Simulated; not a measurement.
# GaP (F-43m): free strain along [-110] against strain, fitted and tested on a withheld row

System: GaP (F-43m), 1 P and 1 Ga in the cell. From the study “GaP (F-43m): modes against uniaxial strain along [110]”.

Method: DFT LDA, scalar-relativistic, plane waves, PAW; PAW set soft_1. Settings shared by all rows: cutoff 420 eV. The PAW files were made for PBE; the program adapts parts of them to the functional of the run, but their partial waves stay those of PBE, an approximation that was not tested in this session. Only the zone centre was solved, so an instability at another wavevector cannot show here.

Stress is positive in compression; energies are extrapolated to zero smearing, and E0 is that at rest; the edges not held and the atoms are relaxed in each cell.

Computed values, one withheld:

| strain (%) | free strain along [-110] (%) |
| --- | --- |
| -4 | ? |
| -3 | 0.0925 |
| -2 | 0.0553 |
| -1 | 0.0260 |
| 0 | 0.0000 |
| 1 | -0.0203 |
| 2 | -0.0375 |
| 3 | -0.0503 |
| 4 | -0.0590 |

Choose a law, fit it, and give the withheld free strain along [-110] (strain = -4 %).

**Law.** A free edge answers a strain in proportion at first, so a cubic holds the ratio and its change. In symbols, y = c0 + c1 x + c2 x² + c3 x³, both in %, with free strain along [-110] in %.

**Fit.** Least squares on 8 rows gives c0 = 6.4069e-5, c1 = -0.023074, c2 = 0.0023378 and c3 = -6.8434e-5.

| strain (%) | computed | fit | computed − fit |
| --- | --- | --- | --- |
| -3 | 0.0925 | 0.09217 | 0.00033 |
| -2 | 0.0553 | 0.05611 | -0.00081 |
| -1 | 0.0260 | 0.02554 | 0.00046 |
| 0 | 0.0000 | 0.00006 | -0.00006 |
| 1 | -0.0203 | -0.02074 | 0.00044 |
| 2 | -0.0375 | -0.03728 | -0.00022 |
| 3 | -0.0503 | -0.04997 | -0.00033 |
| 4 | -0.0590 | -0.05921 | 0.00021 |

At zero strain the ratio is −c1 = 0.0231, the Poisson ratio for this pair of directions.

**Prediction.** At strain = -4 % the law predicts 0.13414 %. The computed value is 0.1292 %, 0.00494 below the prediction (3.7 % of it). The row lies beyond the fitted rows, so this is an extrapolation. The miss is 12 times the rms residual of the fit, 0.00041.

So the prediction fails: the law follows the fitted rows but not this one.

Measured cost of this study's runs, whether or not they are used above (LDA, GaP, 2 atoms, cutoff 420 eV), all on 4 threads of Arm Neoverse V1, shared host:

| run | k-mesh | runs | wall time |
| --- | --- | --- | --- |
| cell relaxation | 8×8×8 | 1 | 3.4 s |
| cell relaxation | 12×12×12 | 9 | 3 to 24 s each |
| DFPT phonons | 12×12×12 | 9 | 32 to 36 s each |

[Hosts, paths, dates, database ids (printed as entryN), source tags and the programs' standing remarks are cut or masked in the printed files.]
